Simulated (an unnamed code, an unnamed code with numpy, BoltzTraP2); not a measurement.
# TlBr: band edges, effective masses and transport

Wanted: the gap, valleys, effective masses and constant-relaxation-time transport of TlBr.

Method: DFT LDA, scalar-relativistic, plane waves, PAW, in the unnamed code.

Report form: the programs' logs are mostly left out.

## (1) The structure

Symmetry: Fm-3m, No. 225, cubic system. The conventional cell has a = 6.684 Å, b = 6.684 Å, c = 6.684 Å, α = 90.00°, β = 90.00°, γ = 90.00°. Tl has 6 Br at 3.34 Å nearest. Nearest to Br lie 6 Tl at 3.34 Å. Farther neighbours and most contacts between anions are not listed.

## (2) A first look on a coarse mesh

A coarse mesh with broad smearing shows cheaply whether there is a gap and how far the cell is from rest. The later settings follow from it.

input.yaml reads:

```yaml
crystal:
  lattice:
    - [0.0, 3.342042, 3.342042]
    - [3.342042, 0.0, 3.342042]
    - [3.342042, 3.342042, 0.0]
  atoms:
    - { symbol: Tl, position: [0.0, 0.0, 0.0] }
    - { symbol: Br, position: [0.5, 0.5, 0.5] }
kpoints:
  mp_grid: { grid: [6, 6, 6] }
hamiltonian:
  xc: lda
scf:
  occupations: { method: gaussian, width: 0.1 }
output:
  forces: true
  stress: true
  eigenvalues: true
```

The run is started by

```sh
> dft run input.yaml --threads 2 --pin off --max-ram 5120MiB --backend cpu --events-out ev --progress --plain --runs-dir out
```

It took 0.5 s on 2 threads of Intel Xeon Platinum 8488C (Sapphire Rapids), shared host; peak memory 0.36 GiB.

Numbers from this step:

```
free energy                         : -13841.8190 eV
pressure                            : -2.346 GPa
energy per atom                     : -6920.9095 eV
volume per atom                     : 37.33 Å³
VBM k                               : 0, 0, -0.5
CBM k                               : 0, 0, -0.5
gap on the ground-state mesh        : 1.952 eV
direct gap on the ground-state mesh : 1.952 eV
```

The cell starts stretched (-2.3 GPa), and the mesh shows a gap of 1.95 eV.

## (3) Relaxation

Band edges move by tens of meV for each per cent of volume, so cell and ions are relaxed before anything is read from the bands.

input.yaml, the sections that differ from step 2:

```yaml
kpoints:
  mp_grid: { grid: [8, 8, 8] }
scf:
  occupations: { method: gaussian, width: 0.02 }
output:
  forces: true
  stress: true
  eigenvalues: true
  write_density: true
  write_potential: true
  elf: true
  volumetric_format: npy
relax:
  adjacent_minimum: "off"
  f_tol: 0.005
  max_steps: 80
  cell: { stress_tol: 0.05 }
# crystal, hamiltonian: as in step 2
```

It took 3.6 s on 2 threads; peak memory 0.4 GiB; 6.7 s of CPU time.

Step by step:

| step | energy less that of the first step (eV) | largest force component (eV/Å) | pressure (GPa) | volume (Å³) |
| --- | --- | --- | --- | --- |
| 1 | 0.0000 | 0.0000 | -2.35 | 74.66 |
| 2 | -0.0594 | 0.0000 | -1.10 | 69.37 |
| 3 | -0.0704 | 0.0000 | 0.38 | 65.29 |
| 4 | -0.0713 | 0.0000 | -0.03 | 66.28 |
| 5* | -0.0701 | 0.0000 | -0.04 | 66.28 |

Relaxation steps marked * repeat the geometry before them on a plane-wave basis chosen anew for their cell, so energy and pressure can jump there.

The run keeps the 48 symmetry operations that it works with, so distortions that break them were not tested.

| conventional cell, symmetrised | before | after | change |
| --- | --- | --- | --- |
| a (Å) | 6.684 | 6.424 | -3.9 % |
| b (Å) | 6.684 | 6.424 | -3.9 % |
| c (Å) | 6.684 | 6.424 | -3.9 % |
| volume (Å³/atom) | 37.33 | 33.14 | -11.2 % |

The relaxed structure:

```xyz
2
Lattice="0.0000 3.2121 3.2121 3.2121 0.0000 3.2121 3.2121 3.2121 0.0000" Properties=species:S:1:pos:R:3 pbc="T T T"
Tl    0.0000    0.0000    0.0000
Br    3.2121    3.2121    3.2121
```

This step gave:

```
free energy                         : -13841.8892 eV
pressure                            : -0.03916 GPa
energy per atom                     : -6920.9446 eV
volume per atom                     : 33.14 Å³
gap on the ground-state mesh        : 1.495 eV
direct gap on the ground-state mesh : 1.495 eV
```

ELF in the ac plane of the conventional cell at fractional y = 0.000, with atoms of Tl and Br within 0.2 Å of it. It is the smooth field of the valence electrons, not physical close to the nuclei.

Ten even steps from '_' (0.03) to '@' (0.85), each cell a mean:
```
__..==--..++@@%%::__++@@##::::==--__
--====::..==%%@@%%##@@@@**::..--==--
====--..__::**%%@@@@@@##==....::--==
::::..______::==++++==--..____....::
::::..________..........______..::::
%%##++::____..::------::..__..==**##
@@@@@@++....--==========::..--##@@@@
==##@@##::::====....--==--..==@@@@++
__==@@%%::::==--____..==--..++@@##__
__++@@##::::==--____..==--..++@@%%::
##@@@@**::..--==----====::..==%%@@%%
@@@@##==....::--======--..__::**%%@@
++==--..____....::::::..______::==++
......______..::::::::..________....
----::..__..==**##%%##++::____..::--
======::..--##@@@@@@@@@@++....--====
..--==--..==@@@@++==##@@##::::====..
__..==--..++@@##____==@@%%::::==--__
```
Columns run along a (6.4 Å), rows up along c (6.4 Å), edges of the conventional cell, whose origin can differ from the input's. Atoms in or near the plane, at fractional coordinates: Tl at (0.00, 0.00), Tl at (0.50, 0.50), Br at (0.50, 0.00), Br at (0.00, 0.50).

Electrostatic potential energy in the ac plane of the conventional cell at fractional y = 0.000, with atoms of Tl and Br within 0.2 Å of it. With pseudopotentials it is smooth inside the atoms' cores, unlike the true potential.

Ten even steps from '0' (-65 eV) to '9' (9 eV), each cell a mean:
```
335899830016999743
347999973258999864
789999998899999987
999999999999999999
999999999999999999
999999998899999999
579999975568999986
027999843336999951
005999733335899820
016999743335899830
258999864347999973
899999987789999998
999999999999999999
999999999999999999
899999999999999998
568999986579999975
336999951027999843
335899820005999733
```
Columns run along a (6.4 Å; values clipped at the 3rd and 97th percentile), rows up along c (6.4 Å), edges of the conventional cell, whose origin can differ from the input's. Atoms in or near the plane, at fractional coordinates: Tl at (0.00, 0.00), Tl at (0.50, 0.50), Br at (0.50, 0.00), Br at (0.00, 0.50).

Valence density in the ac plane of the conventional cell at fractional y = 0.000, with atoms of Tl and Br within 0.2 Å of it. It is the smooth field of the valence electrons, not physical close to the nuclei.

Ten steps, logarithmic in the rise over the least value, from '0' (0.0 e/Å³) to '9' (7.8 e/Å³), each cell a mean:
```
986312455455322479
764211355554211357
542101234442100234
221000112221000012
211000011211000012
332100123331000123
543211246653111245
554312468875312455
255322579986322454
455322479986312455
554211357764211355
442100234542101234
221000012221000112
211000012211000011
331000123332100123
653111245543211246
875312455554312468
986322454255322579
```
Columns run along a (6.4 Å), rows up along c (6.4 Å), edges of the conventional cell, whose origin can differ from the input's. Atoms in or near the plane, at fractional coordinates: Tl at (0.00, 0.00), Tl at (0.50, 0.50), Br at (0.50, 0.00), Br at (0.00, 0.50).

## (4) Relaxation

This relaxation starts from the cell in which the run before ended, with a plane-wave basis chosen for that cell.

input.yaml, the sections that differ from step 3:

```yaml
crystal:
  lattice:
    - [0.0, 3.2120505949, 3.2120505949]
    - [3.2120505949, 0.0, 3.2120505949]
    - [3.2120505949, 3.2120505949, 0.0]
  atoms:
    - { symbol: Tl, position: [0.0, 0.0, 0.0] }
    - { symbol: Br, position: [0.5, 0.5, 0.5] }
output:
  forces: true
  stress: true
  eigenvalues: true
# kpoints, hamiltonian, scf, relax: as in step 3
```

Run time: 1.3 s. Hardware: 2 threads; peak memory 0.4 GiB.

Little changed from the start: no atom moved by 0.005 Å and no cell edge by 0.1 %.

## (5) Tight relaxation

The runs that follow take small differences, which need a base closer to rest than an ordinary relaxation gives.

input.yaml, the sections that differ from step 4:

```yaml
scf:
  occupations: { method: fixed }
relax:
  adjacent_minimum: "off"
  f_tol: 0.001
  max_steps: 60
  cell: { stress_tol: 0.01 }
# crystal, kpoints, hamiltonian, output: as in step 4
```

Elapsed: 1.8 s, on 2 threads; peak memory 0.38 GiB; 3.4 s of CPU time.

Little changed from the start: no atom moved by 0.005 Å and no cell edge by 0.1 %.

This step gave:

```yaml
pressure: -0.008592 GPa
volume_per_atom: 33.10 Å³
gap_on_the_ground_state_mesh: 1.490 eV
direct_gap_on_the_ground_state_mesh: 1.490 eV
```

## (6) Band mesh and path

Transport needs the bands over the whole zone. They are solved at fixed density on 18×18×18 points, with empty bands.

input.yaml reads:

```yaml
crystal:
  lattice:
    - [0.0, 3.2108039901, 3.2108039901]
    - [3.2108039901, 0.0, 3.2108039901]
    - [3.2108039901, 3.2108039901, 0.0]
  atoms:
    - { symbol: Tl, position: [0.0, 0.0, 0.0] }
    - { symbol: Br, position: [0.5, 0.5, 0.5] }
kpoints:
  mp_grid: { grid: [8, 8, 8] }
  band_path:
    path:
      - [[0.0, 0.0, 0.0], [0.5, 0.0, 0.5], [0.625, 0.25, 0.625]]
      - [[0.375, 0.375, 0.75], [0.0, 0.0, 0.0], [0.5, 0.5, 0.5], [0.5, 0.25, 0.75], [0.5, 0.0, 0.5]]
    npoints: 8
hamiltonian:
  xc: lda
scf:
  occupations: { method: gaussian, width: 0.01 }
  n_extra_bands: 8
output:
  eigenvalues: true
  boltztrap: { nscf_kmesh: [18, 18, 18] }
checkpoint:
  read: start.run
  write: ck
  compress: false
  write_wavefunctions: false
  write_every: 100000
```

It took 3.1 s on 2 threads; peak memory 0.42 GiB; 5.9 s of CPU time.

Electronic bands along the path, in eV, zero at the Fermi level of the run; v1 is the highest filled band, c1 the lowest empty one:

| point | v3 | v2 | v1 | c1 | c2 | c3 | c4 |
| --- | --- | --- | --- | --- | --- | --- | --- |
| Γ | -2.95 | -2.95 | -2.95 | 5.44 | 5.44 | 5.44 | 6.96 |
| halfway | -3.28 | -3.28 | -2.08 | 2.50 | 4.88 | 4.88 | 5.19 |
| X | -4.66 | -3.62 | -3.62 | 4.43 | 4.43 | 5.23 | 5.23 |
| halfway | -4.59 | -3.53 | -3.24 | 4.01 | 4.36 | 4.91 | 5.47 |
| U | -4.38 | -3.29 | -2.52 | 3.07 | 4.19 | 4.23 | 6.32 |
| jump to K | -4.38 | -3.29 | -2.52 | 3.07 | 4.19 | 4.23 | 6.32 |
| halfway | -3.40 | -2.69 | -1.49 | 1.99 | 3.43 | 4.12 | 7.74 |
| Γ | -2.95 | -2.95 | -2.95 | 5.44 | 5.44 | 5.44 | 6.96 |
| halfway | -2.84 | -2.84 | -1.89 | 2.59 | 3.90 | 3.90 | 6.78 |
| L | -2.71 | -2.71 | -0.74 | 0.74 | 2.96 | 2.96 | 7.92 |
| halfway | -3.56 | -3.19 | -1.57 | 1.83 | 3.58 | 3.77 | 7.95 |
| W | -4.16 | -4.16 | -1.85 | 2.75 | 4.08 | 4.08 | 8.02 |
| halfway | -4.52 | -3.79 | -2.73 | 3.94 | 4.11 | 4.30 | 6.20 |
| X | -4.66 | -3.62 | -3.62 | 4.43 | 4.43 | 5.23 | 5.23 |

The path shows a direct gap of 1.49 eV (valence top at L, conduction bottom at L).

## (7) Effective masses

Central differences along 13 directions give the curvature at each extremum. Two step lengths are used, which the caption names.

input.yaml, the sections that differ from step 6:

```yaml
kpoints:
  mp_grid: { grid: [8, 8, 8] }
output:
  eigenvalues: true
  eigenstates:
    kpoints:
      - [0.0, 0.0, -0.5]
      - [0.0, 0.004088123, -0.495911877]
      - [0.004088123, 0.0, -0.495911877]
      - [0.004088123, 0.004088123, -0.5]
      - [0.002890739, 0.002890739, -0.494218522]
      - [-0.002890739, 0.002890739, -0.5]
      - [0.002890739, 0.005781478, -0.497109261]
      - [-0.002890739, 0.0, -0.497109261]
      [... 98 more points cut here ...]
# crystal, hamiltonian, scf, checkpoint: as in step 6
```

Wall time 1.9 s (2 threads); peak memory 0.35 GiB; 3.5 s of CPU time.

This step gave:

```yaml
gap: 1.490 eV
least_direct_gap_at_the_extrema: 1.490 eV
```

Principal masses from central differences at 0.008 and 0.03 1/Å; none where several bands meet, where no mass tensor could be fitted or where the gap at the point is too small for a parabola. Band extrema:

| band | point | k1 | k2 | k3 | valleys in the zone | degeneracy | E - E_VBM (eV) | direct gap there (eV) | m1 (m_e) | m2 (m_e) | m3 (m_e) | DOS mass of one valley (m_e) | conductivity mass (m_e) | non-parabolicity (1/eV) |
| --- | --- | --- | --- | --- | --- | --- | --- | --- | --- | --- | --- | --- | --- | --- |
| conduction | L | 0 | 0 | -0.5 | 4 | 1 | 1.49 | 1.49 | 0.234 | 0.274 | 0.274 | 0.26 | 0.259 | - |
| valence | L | 0 | 0 | -0.5 | 4 | 1 | 0 | 1.49 | 0.288 | 0.288 | 0.308 | 0.295 | 0.295 | - |

Cartesian directions of the cell. Directional masses, by row:

| band | point | branch from the edge | offset from the edge (eV) | m along 100 (m_e) | m along 010 (m_e) | m along 001 (m_e) | m along 110 (m_e) | m along 101 (m_e) | m along 011 (m_e) | m along 111 (m_e) |
| --- | --- | --- | --- | --- | --- | --- | --- | --- | --- | --- |
| conduction | L | 1 | 0 | 0.259 | 0.259 | 0.259 | 0.246 | 0.274 | 0.274 | 0.269 |
| valence | L | 1 | 0 | 0.295 | 0.295 | 0.295 | 0.301 | 0.288 | 0.288 | 0.29 |

Band alignment, in eV, zero at the valence-band maximum:

|  | energy (eV) |
| --- | --- |
| conduction L | 1.49 |
| valence L | 0.00 |

The refined gap is 1.490 eV, within a few meV of the value on the ground-state mesh. Spin–orbit coupling is left out, and with these heavy atoms it can move the edges and change the masses.

## (8) Boltzmann transport at constant relaxation time

Boltzmann transport with one relaxation time: doping only moves the chemical potential, and τ drops out of the Seebeck and Hall coefficients.

This step: DFT LDA, scalar-relativistic, plane waves, PAW (unnamed code with numpy post-processing).

This step gave:

- hole density-of-states mass at 300 K: 0.784 m_e, all valleys
- electron density-of-states mass at 300 K: 0.679 m_e, all valleys; rough where light
- gap used: 1.490 eV

Rigid bands, constant relaxation time; rows that the mesh does not resolve are left out; x, y and z agree. Transport, by row, the first 40 of 48 rows:

| T (K) | doping (cm^-3, + holes) | mu - E_VBM (eV) | S x (uV/K) | sigma/tau x (1/(Ω m s)) | kappa_e/tau x (W/(m K s)) | S² sigma/tau x (W/(m K² s)) | R_H, B along z (cm³/C) | Lorenz number (1e-8 V²/K²) | conductivity mass (m_e) | minority/majority carriers | mean S with tau ~ 1/DOS (uV/K) |
| --- | --- | --- | --- | --- | --- | --- | --- | --- | --- | --- | --- |
| 300 | -1.00e21 | 1.923 | -25.8 | 7.14e19 | 5.19e14 | 4.76e10 | -0.00571 | 2.42 | 0.395 | 8.70e-35 | -7.9 |
| 300 | -3.00e20 | 1.706 | -48.8 | 2.56e19 | 1.80e14 | 6.10e10 | -0.0203 | 2.34 | 0.33 | 1.30e-30 | -23.9 |
| 300 | -1.00e20 | 1.596 | -91.5 | 9.39e18 | 6.12e13 | 7.87e10 | -0.0619 | 2.17 | 0.3 | 2.70e-28 | -58.3 |
| 300 | -3.00e19 | 1.528 | -165.6 | 2.95e18 | 1.76e13 | 8.10e10 | -0.207 | 1.99 | 0.286 | 1.30e-26 | -122.5 |
| 300 | -1.00e19 | 1.487 | -249.4 | 1.00e18 | 5.71e12 | 6.23e10 | -0.623 | 1.9 | 0.282 | 1.80e-25 | -200.7 |
| 300 | -3.00e18 | 1.452 | -349.1 | 3.02e17 | 1.69e12 | 3.68e10 | -2.08 | 1.86 | 0.28 | 2.40e-24 | -297.7 |
| 300 | -1.00e18 | 1.422 | -442.5 | 1.01e17 | 5.60e11 | 1.98e10 | -6.23 | 1.85 | 0.279 | 2.20e-23 | -390.3 |
| 300 | -1.00e17 | 1.362 | -640.4 | 1.01e16 | 5.59e10 | 4.14e9 | -62.3 | 1.85 | 0.279 | 2.30e-21 | -587.8 |
| 300 | 1.00e17 | 0.1333 | 658.5 | 8.61e15 | 4.76e10 | 3.73e9 | 62.3 | 1.84 | 0.327 | 2.30e-21 | 604.8 |
| 300 | 1.00e18 | 0.0734 | 460.5 | 8.60e16 | 4.76e11 | 1.82e10 | 6.23 | 1.85 | 0.328 | 2.20e-23 | 407.1 |
| 300 | 3.00e18 | 0.044 | 366.9 | 2.57e17 | 1.43e12 | 3.47e10 | 2.08 | 1.86 | 0.328 | 2.40e-24 | 313.8 |
| 300 | 1.00e19 | 0.0094 | 266.7 | 8.52e17 | 4.82e12 | 6.06e10 | 0.623 | 1.89 | 0.331 | 1.90e-25 | 215.1 |
| 300 | 3.00e19 | -0.0284 | 181.3 | 2.50e18 | 1.47e13 | 8.24e10 | 0.207 | 1.96 | 0.337 | 1.50e-26 | 133.3 |
| 300 | 1.00e20 | -0.0889 | 103.8 | 7.88e18 | 5.04e13 | 8.50e10 | 0.0617 | 2.13 | 0.358 | 4.20e-28 | 63.9 |
| 300 | 3.00e20 | -0.1819 | 57.4 | 2.10e19 | 1.46e14 | 6.92e10 | 0.02 | 2.31 | 0.403 | 3.80e-30 | 24.3 |
| 300 | 1.00e21 | -0.3515 | 33.1 | 5.58e19 | 4.08e14 | 6.09e10 | 0.0053 | 2.44 | 0.505 | 1.60e-33 | 2.9 |
| 600 | -1.00e21 | 1.914 | -51.7 | 7.06e19 | 1.00e15 | 1.88e11 | -0.00569 | 2.37 | 0.399 | 4.50e-18 | -16.9 |
| 600 | -3.00e20 | 1.693 | -94.6 | 2.49e19 | 3.27e14 | 2.23e11 | -0.0203 | 2.18 | 0.339 | 1.10e-15 | -52.2 |
| 600 | -1.00e20 | 1.573 | -159.4 | 8.97e18 | 1.08e14 | 2.28e11 | -0.0617 | 2.01 | 0.314 | 3.30e-14 | -111.2 |
| 600 | -3.00e19 | 1.484 | -249.7 | 2.78e18 | 3.18e13 | 1.74e11 | -0.207 | 1.9 | 0.304 | 6.10e-13 | -197.3 |
| 600 | -1.00e19 | 1.42 | -340.1 | 9.38e17 | 1.05e13 | 1.09e11 | -0.621 | 1.86 | 0.3 | 6.40e-12 | -285.9 |
| 600 | -3.00e18 | 1.355 | -442.3 | 2.82e17 | 3.14e12 | 5.53e10 | -2.07 | 1.85 | 0.299 | 7.50e-11 | -387.4 |
| 600 | -1.00e18 | 1.297 | -536.5 | 9.43e16 | 1.04e12 | 2.71e10 | -6.21 | 1.85 | 0.299 | 6.90e-10 | -481.4 |
| 600 | -1.00e17 | 1.177 | -734.7 | 9.43e15 | 1.04e11 | 5.09e9 | -62.1 | 1.84 | 0.299 | 6.90e-8 | -679.6 |
| 600 | 1.00e17 | 0.3252 | 756.3 | 7.75e15 | 8.71e10 | 4.44e9 | 62 | 1.87 | 0.363 | 6.90e-8 | 694.9 |
| 600 | 1.00e18 | 0.2059 | 558.1 | 7.75e16 | 8.71e11 | 2.41e10 | 6.2 | 1.87 | 0.364 | 6.90e-10 | 496.7 |
| 600 | 3.00e18 | 0.1485 | 463.8 | 2.32e17 | 2.62e12 | 4.99e10 | 2.07 | 1.88 | 0.364 | 7.60e-11 | 402.5 |
| 600 | 1.00e19 | 0.0841 | 361.4 | 7.70e17 | 8.73e12 | 1.01e11 | 0.619 | 1.89 | 0.366 | 6.50e-12 | 300.5 |
| 600 | 3.00e19 | 0.0213 | 270.5 | 2.28e18 | 2.63e13 | 1.67e11 | 0.206 | 1.92 | 0.37 | 6.50e-13 | 210.4 |
| 600 | 1.00e20 | -0.0605 | 178.8 | 7.31e18 | 8.84e13 | 2.34e11 | 0.0612 | 2.02 | 0.386 | 4.00e-14 | 120.7 |
| 600 | 3.00e20 | -0.1644 | 111.8 | 2.00e19 | 2.63e14 | 2.49e11 | 0.0198 | 2.2 | 0.423 | 1.80e-15 | 55.6 |
| 600 | 1.00e21 | -0.337 | 69.2 | 5.45e19 | 8.04e14 | 2.61e11 | 0.00524 | 2.46 | 0.517 | 1.90e-17 | 10.5 |
| 900 | -1.00e21 | 1.9 | -77.6 | 6.92e19 | 1.44e15 | 4.17e11 | -0.00565 | 2.31 | 0.407 | 2.50e-12 | -28.2 |
| 900 | -3.00e20 | 1.671 | -134.3 | 2.40e19 | 4.54e14 | 4.33e11 | -0.0201 | 2.1 | 0.352 | 1.60e-10 | -80.4 |
| 900 | -1.00e20 | 1.534 | -209.2 | 8.52e18 | 1.51e14 | 3.73e11 | -0.0614 | 1.97 | 0.331 | 2.80e-9 | -152.2 |
| 900 | -3.00e19 | 1.421 | -304.8 | 2.62e18 | 4.49e13 | 2.44e11 | -0.206 | 1.9 | 0.322 | 4.00e-8 | -246 |
| 900 | -1.00e19 | 1.33 | -397 | 8.81e17 | 1.49e13 | 1.39e11 | -0.618 | 1.88 | 0.32 | 3.90e-7 | -337.5 |
| 900 | -3.00e18 | 1.234 | -499.8 | 2.65e17 | 4.47e12 | 6.62e10 | -2.06 | 1.87 | 0.319 | 4.50e-6 | -440.1 |
| 900 | -1.00e18 | 1.149 | -594.2 | 8.84e16 | 1.50e12 | 3.12e10 | -6.18 | 1.88 | 0.319 | 4.10e-5 | -534.4 |
| 900 | -1.00e17 | 0.9699 | -785.5 | 8.91e15 | 2.61e11 | 5.50e9 | -61 | 3.26 | 0.318 | 0.0041 | -727.6 |

(Part 1 of 2 ends here.)

[Launcher and loader lines and one remark on files are left out of these logs.]

[Logs are printed without paths, hosts, clocks, repeated set-up lines and the standing remarks that a program may print on its own settings, such as how far it seeks lower states.]

[Hosts, paths, dates, database ids (printed as entryN), source tags and the programs' standing remarks are cut or masked in the printed files.]
